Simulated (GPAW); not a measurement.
# Magnetic state of MnNi3 from several starts

Aim: find out whether MnNi3 carries moments, and which collinear order costs least.

Program: GPAW 26.7.0. Level of theory: RPBE; plane waves with GPAW's PAW setups, scalar-relativistic. Results are calculated unless marked as measured.

### Step 1. Set-up

It takes space group Pm-3m (No. 221, cubic). Conventional cell: a = 3.593 Å, b = 3.593 Å, c = 3.593 Å, α = 90.00°, β = 90.00°, γ = 90.00°. Nearest to Mn lie 12 Ni at 2.54 Å. Ni has 4 Mn at 2.54 Å and 8 Ni at 2.54 Å nearest. Farther neighbours are not listed.

As a file:

```cif
data_structure
_symmetry_space_group_name_H-M 'P 1'
_symmetry_Int_Tables_number 1
_cell_length_a 3.5930
_cell_length_b 3.5930
_cell_length_c 3.5930
_cell_angle_alpha 90.000
_cell_angle_beta 90.000
_cell_angle_gamma 90.000
_cell_volume 46.38
loop_
_atom_site_label
_atom_site_type_symbol
_atom_site_fract_x
_atom_site_fract_y
_atom_site_fract_z
_atom_site_occupancy
Mn1 Mn 0.00000 0.00000 0.00000 1
Ni2 Ni 0.00000 0.50000 0.50000 1
Ni3 Ni 0.50000 0.00000 0.50000 1
Ni4 Ni 0.50000 0.50000 0.00000 1
```

The settings of this session are not all sound (see the inputs), so it shows what such settings give, not the properties of the crystal.

### Step 2. Start 1: ferro ++++

Parallel moments need no larger cell; this start tests for a ferromagnetic state only.

order1.py reads:

```python
import json
import numpy as np
from ase import Atoms
from ase.parallel import paropen, parprint
from gpaw import GPAW

atoms = Atoms(['Mn', 'Ni', 'Ni', 'Ni'],
    cell=[[3.593, 0.0, 0.0],
         [0.0, 3.593, 0.0],
         [0.0, 0.0, 3.593]],
    scaled_positions=[[0.0, 0.0, 0.0],
         [0.0, 0.5, 0.5],
         [0.5, 0.0, 0.5],
         [0.5, 0.5, 0.0]],
    pbc=True,
    magmoms=[3.5, 1.0, 1.0, 1.0])
atoms.calc = GPAW(mode={'name': 'pw', 'ecut': 280.0},
    xc='RPBE',
    kpts={'size': (8, 8, 8), 'gamma': True},
    occupations={'name': 'fermi-dirac', 'width': 0.15},
    convergence={'density': 1e-05, 'energy': 1e-05},
    maxiter=200,
    txt='order1.txt')
e = atoms.get_potential_energy(force_consistent=True)
res = {'free_energy': e, 'energy_sigma0': atoms.get_potential_energy(), 'fermi_energy': atoms.calc.get_fermi_level()}
res['moments'] = atoms.get_magnetic_moments().tolist()
res['total'] = atoms.get_magnetic_moment()
parprint('site moments (muB):', np.round(res['moments'], 3))
parprint(f"total moment: {res['total']:.3f} muB")
parprint(f'free energy: {e:.6f} eV')
atoms.calc.write('order1.gpw')
with paropen('results.json', 'w') as f:
    json.dump(res, f)
```

On the command line:

```sh
OMP_NUM_THREADS=1 python3 order1.py > order1.log
```

The log of the run:

```text
site moments (muB): [3.179 0.506 0.506 0.506]
total moment: 4.677 muB
free energy: -29.585511 eV

--- order1.txt ---
Input parameters:
  mode=PW(ecut=280.0),
  convergence={'density': 1e-05, 'energy': 1e-05},
  kpts=MonkhorstPack(size=(8, 8, 8), gamma=True),
  maxiter=200,
  occupations=Occupations(name='fermi-dirac', width=0.15),
  xc=XC(name='RPBE')

Diagonalizing LCAO Hamiltonian
Converting LCAO to pw mode
   .--------.
  /|        |
 * |        |
 |Ni        |
 | .-Ni-----.
 |/    Ni  /
 Mn-------*

Atoms  # Å, Bohr magnetons
|   | symbol |        x |        y |        z |    initial magnetic moments |
|---|--------|----------|----------|----------|-----------------------------|
| 0 |     Mn | 0.000000 | 0.000000 | 0.000000 | ( 0.0000,  0.0000,  3.5000) |
| 1 |     Ni | 0.000000 | 1.796500 | 1.796500 | ( 0.0000,  0.0000,  1.0000) |
| 2 |     Ni | 1.796500 | 0.000000 | 1.796500 | ( 0.0000,  0.0000,  1.0000) |
| 3 |     Ni | 1.796500 | 1.796500 | 0.000000 | ( 0.0000,  0.0000,  1.0000) |

Unit cell  # Å
| periodic |        x |        y |        z |  lengths |    angles |
|----------|----------|----------|----------|----------|-----------|
|      yes | 3.593000 | 0.000000 | 0.000000 | 3.593000 | 90.000000 |
|      yes | 0.000000 | 3.593000 | 0.000000 | 3.593000 | 90.000000 |
|      yes | 0.000000 | 0.000000 | 3.593000 | 3.593000 | 90.000000 |

Number of symmetries: 48

BZ-sampling:
  Number of BZ points: 512
  Number of IBZ points: 35

  Monkhorst-Pack size: [8, 8, 8]
  Monkhorst-Pack shift: [0.0625, 0.0625, 0.0625]

K-points  # in reciprocal-cell coordinates
|     |                                coordinates |     weight |
|-----|--------------------------------------------|------------|
|   0 | (  0.00000000,   0.00000000,   0.00000000) | 0.00195312 |
|   1 | (  0.12500000,   0.00000000,   0.00000000) | 0.01171875 |
|   2 | (  0.12500000,   0.12500000,   0.00000000) | 0.02343750 |
|   3 | (  0.12500000,   0.12500000,   0.12500000) | 0.01562500 |
|   4 | (  0.25000000,   0.00000000,   0.00000000) | 0.01171875 |
|   5 | (  0.25000000,   0.12500000,   0.00000000) | 0.04687500 |
|   6 | (  0.25000000,   0.12500000,   0.12500000) | 0.04687500 |
|   7 | (  0.25000000,   0.25000000,   0.00000000) | 0.02343750 |
|   8 | (  0.25000000,   0.25000000,   0.12500000) | 0.04687500 |
|   9 | (  0.25000000,   0.25000000,   0.25000000) | 0.01562500 |
| ... |                                            |            |
|  34 | (  0.50000000,   0.50000000,   0.50000000) | 0.00195312 |

Plane wave coefficients: 508
Cutoff: 280.0 eV

Spin-components: 2 (collinear spins)
Bands:           46
Projectors:      24
Spin-degeneracy: 1
Datatype:        complex128

Parallelization:
  kpt:    1
  domain: 1
  band:   1

Density:
  Valence electrons: 63.0
  Components: 2
  Grid points: [14 14 14]
  Charge: 0.0  # |e|

Potential:
  Grid points: [14 14 14]

species:
  Mn:
    name:    Manganese
    Z:       25.0
    valence: 15
    core:    10
    charge:  0.0  # [|e|]
    compensation charges:
      type: gauss
      rc: 0.38  # [Å]
      lmax: 2
    cutoffs:
      filter: 2.14  # [Å]
      core: 0.86  # [Å]
    projectors
    | kind |    occ | energy [eV] | rcut [Å] |
    |------|--------|-------------|----------|
    |   3s |  2.000 |     -85.954 |    1.275 |
    |   4s |  2.000 |      -5.040 |    1.275 |
    |   3p |  6.000 |     -54.618 |    1.281 |
    |   4p |  0.000 |      -1.367 |    1.281 |
    |   3d |  5.000 |      -6.715 |    1.138 |
    |    d |        |      20.497 |    1.138 |

    Using partial waves for Mn as LCAO basis

  Ni:
    name:    Nickel
    Z:       28.0
    valence: 16
    core:    12
    charge:  0.0  # [|e|]
    compensation charges:
      type: gauss
      rc: 0.36  # [Å]
      lmax: 2
    cutoffs:
      filter: 2.14  # [Å]
      core: 1.98  # [Å]
    projectors
    | kind |    occ | energy [eV] | rcut [Å] |
    |------|--------|-------------|----------|
    |   4s |  2.000 |      -5.557 |    1.164 |
    |   3p |  6.000 |     -71.403 |    1.207 |
    |   4p |  0.000 |      -1.222 |    1.207 |
    |   3d |  8.000 |      -8.814 |    1.138 |
    |    s |        |      21.654 |    1.164 |
    |    d |        |      18.397 |    1.138 |

    Using partial waves for Ni as LCAO basis

Reference energy: -155639.765043  # eV

eigensolver:
  PPCG
  Converge bands: occupied
  niter=2

density mixing:
  MSR1-Mixer
  Pratt-step length: 0.05
  Maximum mixing coefficient: 0.75
  Old densities: 10
  SVD Regularization: 0.005
  Good broyden scale: 1.0
  Trust region scale: 1.0
  Backstep threshold: 4.0
  History deletion threshold: 6.0
  Fourier metric: weight=20.0, sigma=0.015

occupation numbers:
  Fermi-Dirac:
    width: 0.1500  # eV

poisson solver:
  ecut: 2240.0  # eV

xc functional:
  name: RPBE with 2 nearest neighbor stencil

convergence criteria:
- Maximum integral of absolute [dens]ity change: 1e-05 electrons / valence electron
- Maximum [total energy] change in last 3 cyles: 1e-05 eV / valence electron
- Maximum integral of absolute [eigenst]ate change: 4e-08 eV^2 / valence electron
maximum number of iterations: 200

SCF iterations
|iter     |      energy | eigst |  dens |  magmom |
|---------|-------------|-------|-------|---------|
|iter:   1|       0s |  -29.145427 | +0.15 |       |  +6.5089|
|iter:   2|       3s |  -28.923810 | -1.92 | -1.17 |  +6.4057|
|iter:   3|       5s |  -28.984522 | -3.26 | -1.45 |  +6.3097|
|iter:   4|       8s |  -29.274535 | -2.78 | -1.49 |  +5.7554|
|iter:   5|      11s |  -29.412704 | -2.75 | -1.73 |  +5.2080|
|iter:   6|      13s |  -29.427134 | -3.51 | -2.12 |  +4.8648|
|iter:   7|      16s |  -29.426632 | -4.49 | -2.42 |  +4.7359|
|iter:   8|      19s |  -29.428224 | -4.69 | -2.61 |  +4.7183|
|iter:   9|      21s |  -29.427553 | -5.14 | -2.96 |  +4.6719|
|iter:  10|      24s |  -29.427221 | -5.90 | -3.24 |  +4.6752|
|iter:  11|      27s |  -29.426796 | -5.83 | -3.55 |  +4.6792|
|iter:  12|      30s |  -29.426714c| -7.25 | -4.05 |  +4.6782|
|iter:  13|      32s |  -29.426704c| -8.34c| -4.40 |  +4.6770|
|iter:  14|      33s |  -29.426706c| -7.98c| -4.91 |  +4.6769|
|iter:  15|      35s |  -29.426710c| -8.49c| -5.24c|  +4.6767|

Converged in 15 steps
Energy contributions relative to reference atoms: (reference = -155639.765043)

Energy contributions:
  Kinetic:          37.545551
  Coulomb:         -30.868933
  Zero:              0.794000
  External:          0.000000
  Xc:              -36.738527
  Entropy:          -0.317602
  Spinorbit:         0.000000
  ----------------------------
  Free energy:     -29.585511
  Extrapolated:    -29.426710

dipole moment: (-15.433939, -15.433939, -15.433939)  # |e|*Ang

Total magnetic moment: (0.000000, 0.000000, 4.676749)

Local magnetic moments
|        x |        y |        z |
|----------|----------|----------|
| 0.000000 | 0.000000 | 3.178740 |  # Mn   0
| 0.000000 | 0.000000 | 0.505700 |  # Ni   1
| 0.000000 | 0.000000 | 0.505700 |  # Ni   2
| 0.000000 | 0.000000 | 0.505700 |  # Ni   3

Fermi level: 8.488
Eigenvalues  # (at kpt = [0.000, 0.000, 0.000])
| band index |      eig [eV] | occ [0-1] |      eig [eV] | occ [0-1] |
|------------|---------------|-----------|---------------|-----------|
|          0 |       -72.266 |     1.000 |       -68.692 |     1.000 |
|        ... |               |           |               |           |
|         20 |         6.246 |     1.000 |         7.097 |     1.000 |
|         21 |         6.246 |     1.000 |         7.097 |     1.000 |
|         22 |         6.246 |     1.000 |         7.097 |     1.000 |
|         23 |         7.347 |     1.000 |         8.023 |     0.957 |
|         24 |         7.347 |     1.000 |         8.023 |     0.957 |
|         25 |         7.874 |     0.984 |         8.624 |     0.288 |
|         26 |         8.079 |     0.939 |         8.900 |     0.060 |
|         27 |         8.079 |     0.939 |         8.900 |     0.060 |
|         28 |         8.079 |     0.939 |         8.900 |     0.060 |
|         29 |         8.211 |     0.864 |        10.420 |     0.000 |
|         30 |         8.211 |     0.864 |        10.420 |     0.000 |
|         31 |         8.569 |     0.369 |        10.858 |     0.000 |
|         32 |         8.569 |     0.369 |        10.858 |     0.000 |
|         33 |         8.569 |     0.369 |        10.858 |     0.000 |
|         34 |        10.770 |     0.000 |        10.915 |     0.000 |
|         35 |        10.770 |     0.000 |        10.915 |     0.000 |
|        ... |               |           |               |           |
|         45 |        23.100 |     0.000 |        23.617 |     0.000 |

No gap
No difference between direct/indirect transitions
```

Elapsed: 41 s, on 1 MPI rank of Arm Neoverse V2, shared host; peak memory 0.17 GiB.

Spin moment in the augmentation sphere by atom:

```
atom  spin moment in the augmentation sphere (μB)
 Mn1                                         3.18
 Ni2                                         0.51
 Ni3                                         0.51
 Ni4                                         0.51
```

This step gave:

| Property | Result |
| --- | --- |
| magnetization | 4.677 μB |
| final state | ferromagnetic |

After 15 cycles the largest moment stands at 3.18 μB.

### Step 3. Run 2 (antiferro q=(0,0,1/2) +-+--++-)

Reversing part of the moments tests the sign of the couplings between them.

This order needs a doubled cell of 8 atoms. Its mesh is chosen so that both cells sample the same points.

order2.py reads:

```python
import json
import numpy as np
from ase import Atoms
from ase.parallel import paropen, parprint
from gpaw import GPAW

atoms = Atoms(['Mn', 'Mn', 'Ni', 'Ni', 'Ni', 'Ni', 'Ni', 'Ni'],
    cell=[[3.593, 0.0, 0.0],
         [0.0, 3.593, 0.0],
         [0.0, 0.0, 7.186]],
    scaled_positions=[[0.0, 0.0, 0.0],
         [0.0, 0.0, 0.5],
         [0.0, 0.5, 0.25],
         [0.0, 0.5, 0.75],
         [0.5, 0.0, 0.25],
         [0.5, 0.0, 0.75],
         [0.5, 0.5, 0.0],
         [0.5, 0.5, 0.5]],
    pbc=True,
    magmoms=[3.5, -3.5, 1.0, -1.0, -1.0, 1.0, 1.0, -1.0])
atoms.calc = GPAW(mode={'name': 'pw', 'ecut': 280.0},
    xc='RPBE',
    kpts={'size': (8, 8, 4), 'gamma': True},
    occupations={'name': 'fermi-dirac', 'width': 0.15},
    convergence={'density': 1e-05, 'energy': 1e-05},
    maxiter=200,
    txt='order2.txt')
e = atoms.get_potential_energy(force_consistent=True)
res = {'free_energy': e, 'energy_sigma0': atoms.get_potential_energy(), 'fermi_energy': atoms.calc.get_fermi_level()}
res['moments'] = atoms.get_magnetic_moments().tolist()
res['total'] = atoms.get_magnetic_moment()
parprint('site moments (muB):', np.round(res['moments'], 3))
parprint(f"total moment: {res['total']:.3f} muB")
parprint(f'free energy: {e:.6f} eV')
atoms.calc.write('order2.gpw')
with paropen('results.json', 'w') as f:
    json.dump(res, f)
```

On the command line:

```sh
OMP_NUM_THREADS=1 python3 order2.py > order2.log
```

The log of the run:

```text
site moments (muB): [ 3.196 -3.196  0.     0.     0.     0.     0.172 -0.172]
total moment: 0.000 muB
free energy: -58.892513 eV

--- order2.txt ---
Input parameters:
  mode=PW(ecut=280.0),
  convergence={'density': 1e-05, 'energy': 1e-05},
  kpts=MonkhorstPack(size=(8, 8, 4), gamma=True),
  maxiter=200,
  occupations=Occupations(name='fermi-dirac', width=0.15),
  xc=XC(name='RPBE')

Diagonalizing LCAO Hamiltonian
Converting LCAO to pw mode
   .--------.
  /|        |
 * |        |
 |Ni        |
 | | Ni     |
 | |   Ni   |
 | |        |
 Mn|        |
 |Ni        |
 | .-Ni-----.
 |/    Ni  /
 Mn-------*

Atoms  # Å, Bohr magnetons
|   | symbol |        x |        y |        z |    initial magnetic moments |
|---|--------|----------|----------|----------|-----------------------------|
| 0 |     Mn | 0.000000 | 0.000000 | 0.000000 | ( 0.0000,  0.0000,  3.5000) |
| 1 |     Mn | 0.000000 | 0.000000 | 3.593000 | ( 0.0000,  0.0000, -3.5000) |
| 2 |     Ni | 0.000000 | 1.796500 | 1.796500 | ( 0.0000,  0.0000,  1.0000) |
| 3 |     Ni | 0.000000 | 1.796500 | 5.389500 | ( 0.0000,  0.0000, -1.0000) |
| 4 |     Ni | 1.796500 | 0.000000 | 1.796500 | ( 0.0000,  0.0000, -1.0000) |
| 5 |     Ni | 1.796500 | 0.000000 | 5.389500 | ( 0.0000,  0.0000,  1.0000) |
| 6 |     Ni | 1.796500 | 1.796500 | 0.000000 | ( 0.0000,  0.0000,  1.0000) |
| 7 |     Ni | 1.796500 | 1.796500 | 3.593000 | ( 0.0000,  0.0000, -1.0000) |

Unit cell  # Å
| periodic |        x |        y |        z |  lengths |    angles |
|----------|----------|----------|----------|----------|-----------|
|      yes | 3.593000 | 0.000000 | 0.000000 | 3.593000 | 90.000000 |
|      yes | 0.000000 | 3.593000 | 0.000000 | 3.593000 | 90.000000 |
|      yes | 0.000000 | 0.000000 | 7.186000 | 7.186000 | 90.000000 |

Number of symmetries: 8

BZ-sampling:
  Number of BZ points: 256
  Number of IBZ points: 45

  Monkhorst-Pack size: [8, 8, 4]
  Monkhorst-Pack shift: [0.0625, 0.0625, 0.125]

Plane wave coefficients: 1005
Cutoff: 280.0 eV

Spin-components: 2 (collinear spins)
Bands:           80
Projectors:      48
Spin-degeneracy: 1
Datatype:        complex128

Parallelization:
  kpt:    1
  domain: 1
  band:   1

Density:
  Valence electrons: 126.0
  Components: 2
  Grid points: [14 14 28]
  Charge: 0.0  # |e|

Potential:
  Grid points: [14 14 28]

[... setups left out ...]
Reference energy: -311279.530086  # eV

eigensolver:
  PPCG
  Converge bands: occupied
  niter=2

density mixing:
  MSR1-Mixer
  Pratt-step length: 0.05
  Maximum mixing coefficient: 0.75
  Old densities: 10
  SVD Regularization: 0.005
  Good broyden scale: 1.0
  Trust region scale: 1.0
  Backstep threshold: 4.0
  History deletion threshold: 6.0
  Fourier metric: weight=20.0, sigma=0.015

occupation numbers:
  Fermi-Dirac:
    width: 0.1500  # eV

poisson solver:
  ecut: 2240.0  # eV

xc functional:
  name: RPBE with 2 nearest neighbor stencil

convergence criteria:
- Maximum integral of absolute [dens]ity change: 1e-05 electrons / valence electron
- Maximum [total energy] change in last 3 cyles: 1e-05 eV / valence electron
- Maximum integral of absolute [eigenst]ate change: 4e-08 eV^2 / valence electron
maximum number of iterations: 200

SCF iterations
|iter     |      energy | eigst |  dens |  magmom |
|---------|-------------|-------|-------|---------|
|iter:   1|       0s |  -57.933518 | +0.43 |       |  +0.0000|
|iter:   2|      12s |  -57.236452 | -0.86 | -1.16 |  +0.0000|
|iter:   3|      25s |  -57.399646 | -1.91 | -1.40 |  +0.0000|
|iter:   4|      37s |  -57.831661 | -2.35 | -1.45 |  -0.0000|
|iter:   5|      49s |  -58.245157 | -2.24 | -1.57 |  +0.0000|
|iter:   6|      60s |  -58.485202 | -2.15 | -1.76 |  -0.0000|
|iter:   7|      72s |  -58.449485 | -2.42 | -1.86 |  -0.0000|
|iter:   8|      84s |  -58.490544 | -2.62 | -2.04 |  +0.0001|
|iter:   9|      96s |  -58.576184 | -2.66 | -2.13 |  -0.0030|
|iter:  10|     107s |  -58.492958 | -2.87 | -2.04 |  +0.0011|
|iter:  11|     119s |  -58.490284 | -3.91 | -2.53 |  -0.0006|
|iter:  12|     131s |  -58.490331 | -4.52 | -2.86 |  +0.0008|
|iter:  13|     143s |  -58.491301c| -4.53 | -3.07 |  +0.0023|
|iter:  14|     155s |  -58.490425c| -4.79 | -2.90 |  +0.0006|
|iter:  15|     166s |  -58.490556c| -5.30 | -3.43 |  +0.0005|
|iter:  16|     178s |  -58.490656c| -5.53 | -3.84 |  +0.0006|
|iter:  17|     190s |  -58.490567c| -6.31 | -3.98 |  +0.0004|
|iter:  18|     202s |  -58.490486c| -6.38 | -4.07 |  +0.0004|
|iter:  19|     213s |  -58.490660c| -6.40 | -3.93 |  +0.0004|
|iter:  20|     225s |  -58.490578c| -7.08 | -4.22 |  +0.0004|
|iter:  21|     237s |  -58.490593c| -8.00c| -4.79 |  +0.0003|
|iter:  22|     249s |  -58.490593c| -8.15c| -4.87 |  +0.0004|
|iter:  23|     260s |  -58.490590c| -8.12c| -4.85 |  +0.0003|
|iter:  24|     272s |  -58.490590c| -8.46c| -4.79 |  +0.0003|
|iter:  25|     278s |  -58.490590c| -8.94c| -5.52c|  +0.0003|

Converged in 25 steps
Energy contributions relative to reference atoms: (reference = -311279.530086)

Energy contributions:
  Kinetic:          75.402666
  Coulomb:         -61.967807
  Zero:              1.587810
  External:          0.000000
  Xc:              -73.111336
  Entropy:          -0.803847
  Spinorbit:         0.000000
  ----------------------------
  Free energy:     -58.892513
  Extrapolated:    -58.490590

dipole moment: (-30.864970, -30.864970, -30.869325)  # |e|*Ang

Total magnetic moment: (0.000000, 0.000000, 0.000315)

Local magnetic moments
|        x |        y |         z |
|----------|----------|-----------|
| 0.000000 | 0.000000 |  3.196203 |  # Mn   0
| 0.000000 | 0.000000 | -3.196191 |  # Mn   1
| 0.000000 | 0.000000 |  0.000061 |  # Ni   2
| 0.000000 | 0.000000 |  0.000054 |  # Ni   3
| 0.000000 | 0.000000 |  0.000054 |  # Ni   4
| 0.000000 | 0.000000 |  0.000061 |  # Ni   5
| 0.000000 | 0.000000 |  0.172067 |  # Ni   6
| 0.000000 | 0.000000 | -0.171968 |  # Ni   7

Fermi level: 8.521
Eigenvalues  # (at kpt = [0.000, 0.000, 0.000])
| band index |      eig [eV] | occ [0-1] |      eig [eV] | occ [0-1] |
|------------|---------------|-----------|---------------|-----------|
|          0 |       -72.371 |     1.000 |       -72.371 |     1.000 |
|        ... |               |           |               |           |
|         51 |         7.561 |     0.998 |         7.561 |     0.998 |
|         52 |         7.602 |     0.998 |         7.602 |     0.998 |
|         53 |         7.824 |     0.990 |         7.824 |     0.990 |
|         54 |         7.824 |     0.990 |         7.824 |     0.990 |
|         55 |         8.016 |     0.967 |         8.016 |     0.967 |
|         56 |         8.030 |     0.963 |         8.031 |     0.963 |
|         57 |         8.154 |     0.920 |         8.154 |     0.920 |
|         58 |         8.320 |     0.792 |         8.320 |     0.792 |
|         59 |         8.544 |     0.461 |         8.544 |     0.461 |
|         60 |         8.544 |     0.461 |         8.544 |     0.461 |
|         61 |         8.575 |     0.411 |         8.575 |     0.410 |
|         62 |         8.576 |     0.408 |         8.577 |     0.408 |
|         63 |         8.608 |     0.359 |         8.608 |     0.359 |
|         64 |        10.095 |     0.000 |        10.095 |     0.000 |
|         65 |        10.216 |     0.000 |        10.216 |     0.000 |
|         66 |        10.216 |     0.000 |        10.216 |     0.000 |
|        ... |               |           |               |           |
|         79 |        18.605 |     0.000 |        18.605 |     0.000 |

No gap
No difference between direct/indirect transitions
```

It took 5 min on 1 MPI rank; peak memory 0.3 GiB.

Spin moment in the augmentation sphere by atom:

```
atom  spin moment in the augmentation sphere (μB)
 Mn1                                         3.20
 Mn2                                        -3.20
 Ni3                                         0.00
 Ni4                                         0.00
 Ni5                                         0.00
 Ni6                                         0.00
 Ni7                                         0.17
 Ni8                                        -0.17
```

Read from the output:

```
magnetization : 0 μB
final state   : antiferromagnetic
```

The moments seeded on 4 Ni atoms fell under 0.15 μB.

It lies 34.8 meV a seeded atom over the first start, and its largest moment is 3.20 μB against 3.18 μB.

(Continued in part 2 of 2.)

[Logs and program files are shortened in this print: banners, set-up blocks, solver, clock and traceback lines can be left out without a mark of their own.]

[Logs are printed without paths, hosts, clocks, repeated set-up lines and the standing remarks that a program may print on its own settings, such as how far it seeks lower states.]

[Hosts, paths, dates, database ids (printed as entryN), source tags and the programs' standing remarks are cut or masked in the printed files.]

[Where a cell is said to come from a database of computed structures, the database is the Materials Project.]
